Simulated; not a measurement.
# The complex V_Ga-Bi_N in GaN (F-43m) at charge −3

One charge state (−3) of a complex in GaN (F-43m), run in a cell of 54 host atoms with 1 site emptied and Bi put on another atom's site.

Method: plane-wave PAW DFT, r2SCAN; relaxation and single points of a defect supercell at fixed charge in a uniform background.

## 1. The starting structure

The cell holds 53 atoms: 26 Ga, 26 N and 1 Bi. Cell: a = 9.542 Å, b = 9.542 Å, c = 9.542 Å, α = 60.0°, β = 60.0°, γ = 60.0°. It derives from GaN (space group F-43m). Nearest the centre at fractional (0.375, 0.542, 0.708): Bi30 at 0.97 Å, Ga46 at 2.45 Å, N34 at 2.45 Å, Ga29 at 2.45 Å, Ga25 at 2.45 Å, N18 at 2.45 Å, N35 at 2.45 Å, N28 at 3.33 Å. The cell carries charge −3.

As a file:

```xyz
53
Lattice="0.0000 6.7473 6.7473 6.7473 0.0000 6.7473 6.7473 6.7473 0.0000" Properties=species:S:1:pos:R:3 pbc="T T T"
Ga    0.0000    0.0000    0.0000
N     1.1245    1.1245    1.1245
Ga    2.2491    2.2491    0.0000
N     3.3736    3.3736    1.1245
Ga    4.4982    4.4982    0.0000
N     5.6227    5.6227    1.1245
Ga    2.2491    0.0000    2.2491
N     3.3736    1.1245    3.3736
Ga    4.4982    2.2491    2.2491
N     5.6227    3.3736    3.3736
Ga    6.7473    4.4982    2.2491
N     7.8718    5.6227    3.3736
Ga    4.4982    0.0000    4.4982
N     5.6227    1.1245    5.6227
Ga    6.7473    2.2491    4.4982
N     7.8718    3.3736    5.6227
Ga    8.9964    4.4982    4.4982
N    10.1209    5.6227    5.6227
Ga    0.0000    2.2491    2.2491
N     1.1245    3.3736    3.3736
Ga    2.2491    4.4982    2.2491
N     3.3736    5.6227    3.3736
Ga    4.4982    6.7473    2.2491
N     5.6227    7.8718    3.3736
Ga    2.2491    2.2491    4.4982
N     3.3736    3.3736    5.6227
Ga    4.4982    4.4982    4.4982
N     5.6227    5.6227    5.6227
Ga    6.7473    6.7473    4.4982
Bi    7.8718    7.8718    5.6227
Ga    4.4982    2.2491    6.7473
N     5.6227    3.3736    7.8718
Ga    6.7473    4.4982    6.7473
N     7.8718    5.6227    7.8718
N    10.1209    7.8718    7.8718
Ga    0.0000    4.4982    4.4982
N     1.1245    5.6227    5.6227
Ga    2.2491    6.7473    4.4982
N     3.3736    7.8718    5.6227
Ga    4.4982    8.9964    4.4982
N     5.6227   10.1209    5.6227
Ga    2.2491    4.4982    6.7473
N     3.3736    5.6227    7.8718
Ga    4.4982    6.7473    6.7473
N     5.6227    7.8718    7.8718
Ga    6.7473    8.9964    6.7473
N     7.8718   10.1209    7.8718
Ga    4.4982    4.4982    8.9964
N     5.6227    5.6227   10.1209
Ga    6.7473    6.7473    8.9964
N     7.8718    7.8718   10.1209
Ga    8.9964    8.9964    8.9964
N    10.1209   10.1209   10.1209
```

Known beforehand: the electronic dielectric constant, 6.00, and the static one, 10.56, computed on the host (DFPT, PBEsol, on the r2SCAN cell), and a cell off the functional's own equilibrium shifts the ionic part.

The cell's shortest repeat is 9.5 Å.

The total moment is held at 2 μB.

## 2. Relaxing the atoms, r2SCAN

Random displacements of about 0.05 Å break the site symmetry at the start, so that the relaxation can reach a distorted minimum if there is one. Forces are taken on a 2×2×2 shifted mesh. The cell holds 3 electrons more than the neutral one, with a uniform background that keeps it neutral on the whole. The moment is locked at 2 μB to get this spin state; other moments, where tried, are runs of their own.

Input file qm3_M2.relax/input.yaml:

```yaml
crystal:
  lattice:
    - [0.0, 6.74729083, 6.74729083]
    - [6.74729083, 0.0, 6.74729083]
    - [6.74729083, 6.74729083, 0.0]
  atoms:
    - { symbol: Ga, position: [0.0, 0.0, 0.0] }
    - { symbol: "N", position: [0.08333333, 0.08333333, 0.08333333] }
    - { symbol: Ga, position: [0.0, 0.0, 0.33333333] }
    - { symbol: "N", position: [0.08333333, 0.08333333, 0.41666667] }
    - { symbol: Ga, position: [0.0, 0.0, 0.66666667] }
    - { symbol: "N", position: [0.08333333, 0.08333333, 0.75] }
    - { symbol: Ga, position: [0.0, 0.33333333, 0.0] }
    - { symbol: "N", position: [0.08333333, 0.41666667, 0.08333333] }
    - { symbol: Ga, position: [0.0, 0.33333333, 0.33333333] }
    - { symbol: "N", position: [0.08333333, 0.41666667, 0.41666667] }
    - { symbol: Ga, position: [0.0, 0.33333333, 0.66666667] }
    - { symbol: "N", position: [0.08333333, 0.41666667, 0.75] }
    - { symbol: Ga, position: [0.0, 0.66666667, 0.0] }
    - { symbol: "N", position: [0.08333333, 0.75, 0.08333333] }
    - { symbol: Ga, position: [0.0, 0.66666667, 0.33333333] }
    - { symbol: "N", position: [0.08333333, 0.75, 0.41666667] }
    - { symbol: Ga, position: [0.0, 0.66666667, 0.66666667] }
    - { symbol: "N", position: [0.08333333, 0.75, 0.75] }
    - { symbol: Ga, position: [0.33333333, 0.0, 0.0] }
    - { symbol: "N", position: [0.41666667, 0.08333333, 0.08333333] }
    - { symbol: Ga, position: [0.33333333, 0.0, 0.33333333] }
    - { symbol: "N", position: [0.41666667, 0.08333333, 0.41666667] }
    - { symbol: Ga, position: [0.33333333, 0.0, 0.66666667] }
    - { symbol: "N", position: [0.41666667, 0.08333333, 0.75] }
    - { symbol: Ga, position: [0.33333333, 0.33333333, 0.0] }
    - { symbol: "N", position: [0.41666667, 0.41666667, 0.08333333] }
    - { symbol: Ga, position: [0.33333333, 0.33333333, 0.33333333] }
    - { symbol: "N", position: [0.41666667, 0.41666667, 0.41666667] }
    - { symbol: Ga, position: [0.33333333, 0.33333333, 0.66666667] }
    - { symbol: Bi, position: [0.41666667, 0.41666667, 0.75] }
    - { symbol: Ga, position: [0.33333333, 0.66666667, 0.0] }
    - { symbol: "N", position: [0.41666667, 0.75, 0.08333333] }
    - { symbol: Ga, position: [0.33333333, 0.66666667, 0.33333333] }
    - { symbol: "N", position: [0.41666667, 0.75, 0.41666667] }
    - { symbol: "N", position: [0.41666667, 0.75, 0.75] }
    - { symbol: Ga, position: [0.66666667, 0.0, 0.0] }
    - { symbol: "N", position: [0.75, 0.08333333, 0.08333333] }
    - { symbol: Ga, position: [0.66666667, 0.0, 0.33333333] }
    - { symbol: "N", position: [0.75, 0.08333333, 0.41666667] }
    - { symbol: Ga, position: [0.66666667, 0.0, 0.66666667] }
    - { symbol: "N", position: [0.75, 0.08333333, 0.75] }
    - { symbol: Ga, position: [0.66666667, 0.33333333, 0.0] }
    - { symbol: "N", position: [0.75, 0.41666667, 0.08333333] }
    - { symbol: Ga, position: [0.66666667, 0.33333333, 0.33333333] }
    - { symbol: "N", position: [0.75, 0.41666667, 0.41666667] }
    - { symbol: Ga, position: [0.66666667, 0.33333333, 0.66666667] }
    - { symbol: "N", position: [0.75, 0.41666667, 0.75] }
    - { symbol: Ga, position: [0.66666667, 0.66666667, 0.0] }
    - { symbol: "N", position: [0.75, 0.75, 0.08333333] }
    - { symbol: Ga, position: [0.66666667, 0.66666667, 0.33333333] }
    - { symbol: "N", position: [0.75, 0.75, 0.41666667] }
    - { symbol: Ga, position: [0.66666667, 0.66666667, 0.66666667] }
    - { symbol: "N", position: [0.75, 0.75, 0.75] }
  host:
    repeats: [3, 3, 3]
    atoms:
      - { symbol: Ga, position: [0.0, 0.0, 0.0] }
      - { symbol: "N", position: [0.25, 0.25, 0.25] }
total_charge: -3
basis:
  ecutwfc: 500
  xc_grid: 2
hamiltonian:
  xc: r2scan
  pseudopotentials: { kind: paw, paw: { folder: soft_1 } }
kpoints:
  mp_grid: { grid: [2, 2, 2], shift: [0.5, 0.5, 0.5] }
magnetization:
  spin_polarized: true
  initial_magnetization: 2
  spin_locking: { lock_magnetization: hard }
scf:
  occupations: { method: fixed }
  max_iter: 80
output:
  forces: true
  charged_corrections:
    epsilon: 6.0
    static_epsilon: 10.56
    defect_position: [0.375, 0.541667, 0.708333]
relax:
  f_tol: 0.02
  max_steps: 80
  random_displacement: { amplitude: 0.05, seed: 604 }
checkpoint:
  write: "../qm3_M2.relax.run"
  compress: false
  write_wavefunctions: true
  write_every: 100000
```

On the command line:

```bash
$ dft run input.yaml --threads 4 --pin off --max-ram 15073MiB --backend cpu --events-out ev --progress --plain --runs-dir out
```

Numbers of over 12 decimals in the logs are rounded to 6 here.

The log of the run:

```text
[... repeated set-up lines and file paths are left out, and long positions are rounded to six places ...]
Warning: This run holds its total moment fixed (magnetization.spin_locking.lock_magnetization: hard) and mixes its density by anderson or broyden (scf.mixing.algorithm, typed or taken by auto). [...]
Engine: dft, aarch64-unknown-linux-gnu
Pseudopotentials: kind: paw
Pseudopotential: Ga, paw, valence charge 13, recommended cutoff 500 eV (meta_gga), soft_1/Ga.paw
Pseudopotential: N, paw, valence charge 5, recommended cutoff 500 eV (meta_gga), soft_1/N.paw
Pseudopotential: Bi, paw, valence charge 15, recommended cutoff 500 eV (meta_gga), soft_1/Bi.paw
Functional definition: r2SCAN
  parameter k0 = 0.174
  parameter k1 = 0.065
  parameter a1 = 4.9479
  exchange = r2scan_x(k0 = k0, k1 = k1, a1 = a1)
  correlation = r2scan_c
Crystal: 53 atoms, lattice volume = 614.353 Å³
Basis set: ecut = 500 eV, 15593 PW (Γ), exchange–correlation on 144×144×144 points (8 copies of the dense FFT grid, shifted against one another)
Bands: 297, of which v1, the nominal top of the filled ones, is band 243 counted from 1 (242 counted from 0)
Symmetry: 1 space group operations
k-points: 4 of 8 (time reversal used)
Non-local potential: Ga, projectors of the file, l = 0: 2, l = 1: 2, l = 2: 3, l = 3: 1
Non-local potential: N, projectors of the file, l = 0: 2, l = 1: 2, l = 2: 1
Non-local potential: Bi, projectors of the file, l = 0: 2, l = 1: 2, l = 2: 2, l = 3: 1
PAW form: soft (Blöchl's): semilocal exchange-correlation on the pseudo side does not see the compensation charge
PAW frozen core: Ga, regenerated for the run's functional (the file was generated under x = pbe(κ = 0.804, μ = 0.219515), c = pbe(β = 0.066725))
PAW frozen core: N, regenerated for the run's functional (the file was generated under x = pbe(κ = 0.804, μ = 0.219515), c = pbe(β = 0.066725))
PAW frozen core: Bi, regenerated for the run's functional (the file was generated under x = pbe(κ = 0.804, μ = 0.219515), c = pbe(β = 0.066725))
PAW one-centre angular grid: Ga, 590 points (default); XC on 160 Gauss nodes
PAW one-centre angular grid: N, 302 points (default); XC on 160 Gauss nodes
PAW one-centre angular grid: Bi, 590 points (default); XC on 160 Gauss nodes
Initial density: superposition of atomic densities (chi_scale 0.1, normalization cell, long waves kept (reshape's long-wave potential 0.23 eV rms))
Starting moments: Σ|m| = 2 μB on 53 of 53 sites
Initial wavefunctions: pseudopotential atomic-orbital guess
Functional: x = r2scan, c = r2scan; τ floored in thin density (d = 2e-4 eV/Å³)
SCF iter   1: F=—  HF=-120948.198190 eV  |F-HF|=—  |Δ(HF+E_count)|=         —  Δρ=4.89e-2 (↑4.68e-2 ↓4.89e-2)  dr2=5.67e1  dr2_τ=1.91e0  dr2_m=1.41e-1  M=2.000 μB ∫|m|=2.020 μB  β_m=1.20  ethr=3.10e-3  ⟨swp⟩=5.0  Hψ=8215  notcnv=0  defer=399
preconditioner: auto → Resta (q_TF=auto, 2.624 Å⁻¹)  ε∞=4.5  [insulator: Δε(μ)=0.269 eV  Ē_g=17.576 eV  n_scr=168 (ndim 8)  ℏωp=33.0 eV  f_vac=0.000  ε∞_Penn≈4.5]
spin=Collinear: Resta preconditioning applied to the charge; magnetization (m = ρ↑ − ρ↓) channel mixes plain (no charge-response kernel on spin).
SCF iter   2: F=—  HF=-120941.273411 eV  |F-HF|=—  |Δ(HF+E_count)|=    6.92e0  Δρ=3.10e-2 (↑3.10e-2 ↓3.01e-2)  dr2=2.03e1  dr2_τ=8.69e-2  dr2_m=4.62e-3  M=2.000 μB ∫|m|=2.094 μB  β_m=1.20  ethr=3.10e-3  ⟨swp⟩=2.0  Hψ=3682  notcnv=0  defer=399  κ⁻¹=1.0e0(r=1)
SCF iter   3: F=—  HF=-120940.798991 eV  |F-HF|=—  |Δ(HF+E_count)|=   4.74e-1  Δρ=1.61e-2 (↑1.54e-2 ↓1.61e-2)  dr2=3.77e0  dr2_τ=2.06e-2  dr2_m=5.19e-3  M=2.000 μB ∫|m|=2.136 μB  β_m=1.20  ethr=3.10e-3  ⟨swp⟩=2.1  Hψ=3443  notcnv=0  defer=401  κ⁻¹=8.5e-2(r=2)
SCF iter   4: F=—  HF=-120941.125859 eV  |F-HF|=—  |Δ(HF+E_count)|=   3.27e-1  Δρ=9.41e-3 (↑9.41e-3 ↓8.96e-3)  dr2=1.21e0  dr2_τ=1.07e-2  dr2_m=1.79e-3  M=2.000 μB ∫|m|=2.114 μB  β_m=1.20  ethr=7.76e-4  ⟨swp⟩=2.0  Hψ=2629  notcnv=0  defer=413  κ⁻¹=1.4e-2(r=3)
SCF iter   5: F=—  HF=-120941.172045 eV  |F-HF|=—  |Δ(HF+E_count)|=   4.62e-2  Δρ=1.90e-3 (↑1.90e-3 ↓1.84e-3)  dr2=7.72e-2  dr2_τ=4.95e-4  dr2_m=1.92e-3  M=2.000 μB ∫|m|=2.110 μB  β_m=1.20  ethr=2.49e-4  ⟨swp⟩=3.0  Hψ=3866  notcnv=0  defer=416  κ⁻¹=1.1e-3(r=4)
SCF iter   6: F=—  HF=-120941.181653 eV  |F-HF|=—  |Δ(HF+E_count)|=   9.61e-3  Δρ=1.31e-3 (↑1.23e-3 ↓1.31e-3)  dr2=3.63e-2  dr2_τ=2.26e-4  dr2_m=1.58e-4  M=2.000 μB ∫|m|=2.121 μB  β_m=1.20  ethr=1.59e-5  ⟨swp⟩=2.0  Hψ=2495  notcnv=0  defer=416  κ⁻¹=5.6e-4(r=5)
SCF iter   7: F=—  HF=-120941.193871 eV  |F-HF|=—  |Δ(HF+E_count)|=   1.22e-2  Δρ=6.74e-4 (↑6.51e-4 ↓6.74e-4)  dr2=7.41e-3  dr2_τ=5.39e-5  dr2_m=5.34e-5  M=2.000 μB ∫|m|=2.126 μB  β_m=1.20  ethr=7.46e-6  ⟨swp⟩=2.2  Hψ=3944  notcnv=0  defer=416  κ⁻¹=8.0e-5(r=6)
SCF iter   8: F=—  HF=-120941.197375 eV  |F-HF|=—  |Δ(HF+E_count)|=   3.50e-3  Δρ=3.82e-4 (↑3.82e-4 ↓3.67e-4)  dr2=1.49e-3  dr2_τ=1.16e-5  dr2_m=1.01e-5  M=2.000 μB ∫|m|=2.120 μB  β_m=1.20  ethr=1.52e-6  ⟨swp⟩=2.1  Hψ=3979  notcnv=0  defer=416  κ⁻¹=1.6e-5(r=7)
SCF iter   9: F=—  HF=-120941.198346 eV  |F-HF|=—  |Δ(HF+E_count)|=   9.71e-4  Δρ=1.88e-4 (↑1.74e-4 ↓1.88e-4)  dr2=4.35e-4  dr2_τ=1.51e-6  dr2_m=2.09e-6  M=2.000 μB ∫|m|=2.121 μB  β_m=1.20  ethr=3.07e-7  ⟨swp⟩=2.0  Hψ=3809  notcnv=0  defer=416  κ⁻¹=4.3e-6(r=8)
[...]
relax step   8: F+E_penalty+E_count = -120955.77265318 eV  Δ(F+E_penalty+E_count) = -1.431e-3 eV  max|allowed force component| = 1.114e-2 eV/Å  Δτ_max = 0.0055 Å  (9 SCF iters, accepted)
NSCF: frozen V_eff on 4 k-points
the band table was solved once a step of the walk had ended and its energy, with any forces and stress, was formed, with the checks that follow a solve (9308 applications of the Hamiltonian). They found nothing against the state; [...]
iter 1 solved again at ethr=2.60e-12 eV; its pass at ethr=3.10e-3 eV (dr2=1.26e-8 eV) is discarded
SCF iter   1: F=—  HF=-120955.772653 eV  |F-HF|=—  |Δ(HF+E_count)|=         —  Δρ=8.18e-7 (↑8.11e-7 ↓8.18e-7)  dr2=1.26e-8  dr2_τ=9.46e-11  dr2_m=1.06e-10  M=2.000 μB ∫|m|=2.102 μB  β_m=1.20  ethr=2.60e-12  ⟨swp⟩=2.9  Hψ=8508  notcnv=0
SCF iter   2: F=-120955.772653 eV  HF=-120955.772653 eV  |F-HF|=8.69e-9  |Δ(HF+E_count)|=   8.40e-9  Δρ=6.38e-7 (↑6.38e-7 ↓6.26e-7)  dr2=7.82e-9  dr2_τ=4.15e-11  dr2_m=1.72e-11  M=2.000 μB ∫|m|=2.102 μB  ethr=2.59e-12  ⟨swp⟩=2.0  Hψ=4352  notcnv=0
SCF 9 converged in 2 iterations: F = -120955.772653 eV  dr2 = 7.82e-9
NSCF: frozen V_eff on 4 k-points
the band table was solved once a step of the walk had ended and its energy, with any forces and stress, was formed, with the checks that follow a solve (7053 applications of the Hamiltonian). They found nothing against the state; [...]
SCF converged after 2 iterations
Stability not checked: this state was not tested for a lower state beside it, because the mixer in use, unlike msr1, does not test its closes by its own steps (another_mixer; see scf.mixing.algorithm and scf.lower_state_search)
Magnetization: 2.0000 μB (244.0000 up, 242.0000 down)
Absolute magnetization: 2.0812 μB (∫|ρ↑−ρ↓|, with the PAW one-centre terms)
Spin contamination: 0.0054 ħ² per cell (⟨S²⟩ above its minimum at these occupations)
Per-site moments (μB) at R_I (Å): [(0.00420739, 0.801596), (0.013535, 0.805364), (0.00398346, 0.801800), [... 50 left out ...]
Free energy (F): -120955.772653 eV
Harris-Foulkes:  -120955.772653 eV  (|F-HF|=8.69e-9)
Internal energy: -120955.772653 eV  (E = F + TS)
E sigma→0 (E₀):  -120955.772653 eV
Fermi energy:    12.683626 (↑ 13.536602, ↓ 11.830649) eV
--- Per-component energies (eV) ---
  E_band       = -371.011807
  E_kinetic    = 6575.441685
  E_local      = -37937.106090  (includes V_loc(G=0)·N_el)
  E_nonlocal   = -969.356570
  E_hartree    = 23813.662800
  E_xc         = -3193.204921
  E_vxc        = -3840.329809  (∫ρ·V_xc dr)
  E_paw        = -66356.180683  (= ΣΔE_a)
  E_vpaw       = -12038.652338  (= ΣTr[D̂ρ^β])
  E_aug_tail   = 0.000718  (compensation charges beyond the density's cutoff)
  E_vtau       = 211.665860  (kinetic-family band-sum trace: ∫τ·v_τ [+ j·A + Jᵃ·Aᵃ] dr)
  E_ewald      = -42872.156570
  E_core_change = -16.873022  (= ΣΔE_core)
  E_smearing   = -0.000000  (= −TS)
  E_closure    = 0.000000  (closes the sum)
  E_deformation_potential = -54.763604  (in the stress; not in F)
  Σ components = -120955.772653   (vs F -120955.772653, Δ=0.00e0)
--- Forces (eV/Å), atoms counted from 1 ---
  atom   1  Ga     0.00446982     0.00306657     0.00396854
  atom   2  N     -0.00059032    -0.00669490    -0.00089580
  [... 9 atoms left out ...]
  atom  12  N      0.00009977     0.00885973    -0.00007418
  [... 5 atoms left out ...]
  atom  18  N      0.00814086    -0.00444198    -0.00279389
  [... 6 atoms left out ...]
  atom  25  Ga    -0.00508041    -0.00302088     0.00919493
  [... 2 atoms left out ...]
  atom  28  N      0.00235523     0.00104152     0.00171967
  atom  29  Ga    -0.00152839     0.00051193    -0.00327006
  atom  30  Bi    -0.00125744     0.00934959    -0.00658988
  [... 2 atoms left out ...]
  atom  33  Ga     0.00073397     0.00834636     0.00224948
  atom  34  N     -0.00936255    -0.00263754     0.01097021
  atom  35  N     -0.00607424    -0.00031670    -0.00169076
  [... 10 atoms left out ...]
  atom  46  Ga     0.00454787     0.00086899    -0.00974533
  [... 7 atoms left out ...]
  max |Σ_I F_I| component: 9.18e-4 eV/Å
--- Charged-cell corrections in eV (Makov–Payne, q = -3.000 e, ε = 10.560) ---
  F (periodic)     = -120955.772653  (uncorrected; the corrections below are reported, never added to it)
  E_corr1          = +2.084814  (monopole, q²α_M/2εL)
  F Makov-Payne    = -120953.687840  (F + E_corr1; no measured alignment; for a localised charge, not one spread in a band: unchecked)
  no potential alignment in this run, which stands beside a crystal: run the host's input off dft write-host-input, and read the two finished runs by dft place-levels (neither reads a slab, a wire or a sheet, whose cell leaves a vacuum)
--- Band table (eV; the first three rows and the last of 8) ---
  k-point 0 ↑: bands = ["-11.4450", "-11.4293", "-11.4116", "-11.3393", [... 289 left out ...] "19.2362", "19.4080", "19.7269", "20.0755"]
  k-point 1 ↑: bands = ["-11.4449", "-11.4293", "-11.4116", "-11.3393", [... 289 left out ...] "19.0722", "19.1497", "19.3959", "19.4935"]
  [... further k-points left out ...]
--- Relaxed structure (8 steps of the walk, 8 accepted, 0 SCFs on fresh bases) ---
  F+E_penalty+E_count = -120955.77265318 eV   max|allowed force component| = 1.114e-2 eV/Å
  atoms:
    - { symbol: Ga, position: [0.002163, -0.005135, 0.000667] }
    - { symbol: N, position: [0.083880, 0.080282, 0.084172] }
    [... 9 atoms left out ...]
    - { symbol: N, position: [0.076210, 0.413227, 0.752363] }
    [... 5 atoms left out ...]
    - { symbol: N, position: [0.058513, 0.756596, 0.758932] }
    [... 6 atoms left out ...]
    - { symbol: Ga, position: [0.327805, 0.334798, 0.009477] }
    [... 2 atoms left out ...]
    - { symbol: N, position: [0.419749, 0.413188, 0.408846] }
    - { symbol: Ga, position: [0.327973, 0.333983, 0.660577] }
    - { symbol: Bi, position: [0.371002, 0.554377, 0.703594] }
    [... 2 atoms left out ...]
    - { symbol: Ga, position: [0.336324, 0.664406, 0.331762] }
    - { symbol: N, position: [0.426317, 0.756520, 0.391221] }
    - { symbol: N, position: [0.425906, 0.754605, 0.758544] }
    [... 10 atoms left out ...]
    - { symbol: Ga, position: [0.676835, 0.334847, 0.660408] }
    [... 7 atoms left out ...]
```

It took 16 min on 4 threads of Arm Neoverse V2, shared host; peak memory 6.1 GiB; 60 min of CPU time.

Step by step:

| step | energy less that of the first step (eV) | largest force component (eV/Å) |
| --- | --- | --- |
| 1 | 0.0000 | 13.4793 |
| 2 | -9.6086 | 5.9099 |
| 3 | -12.5444 | 3.3751 |
| 4 | -13.8797 | 1.5413 |
| 5 | -14.3405 | 0.3624 |
| 6 | -14.5375 | 0.4613 |
| 7 | -14.5728 | 0.0526 |
| 8 | -14.5742 | 0.0111 |

The atoms that moved most (Å, from the sites as typed, ahead of the random displacement, the mean shift of all atoms taken out):

| atom | dx | dy | dz | length |
| --- | --- | --- | --- | --- |
| Bi30 | 0.618 | -0.617 | 0.618 | 1.070 |
| N18 | 0.106 | -0.103 | -0.126 | 0.195 |
| N34 | -0.126 | -0.103 | 0.106 | 0.194 |
| N35 | 0.090 | 0.124 | 0.090 | 0.178 |
| Ga29 | -0.035 | -0.073 | -0.035 | 0.089 |
| N26 | 0.033 | 0.081 | -0.009 | 0.088 |
| N47 | -0.009 | 0.081 | 0.033 | 0.087 |
| Ga46 | -0.031 | 0.030 | 0.076 | 0.087 |

The largest force component ends at 0.0111 eV/Å, within the tolerance of 0.02 eV/Å. The energy fell by 14.57 eV, counted from the randomly displaced start.

Neighbours of the ideal centre at the end:

| atom | distance (Å) |
| --- | --- |
| Bi30 | 0.099 |
| Ga25 | 2.506 |
| Ga46 | 2.510 |
| Ga29 | 2.517 |
| N35 | 2.605 |
| N18 | 2.626 |
| N34 | 2.630 |
| Ga31 | 3.324 |
| Ga52 | 3.327 |
| Ga13 | 3.328 |
| Ga17 | 3.329 |
| Ga33 | 3.332 |
| Ga50 | 3.335 |

(Part 1 of 2 ends here.)

[Logs are printed without paths, hosts, clocks, repeated set-up lines and the standing remarks that a program may print on its own settings, such as how far it seeks lower states.]

[Hosts, paths, dates, database ids (printed as entryN), source tags and the programs' standing remarks are cut or masked in the printed files.]

[A defect's name tells the site on which it was built; relaxed atoms can leave that site.]

[For some hosts the program warned that the k-mesh of the response run may be too coarse for force constants and the static dielectric constant; such warnings are not shown here.]
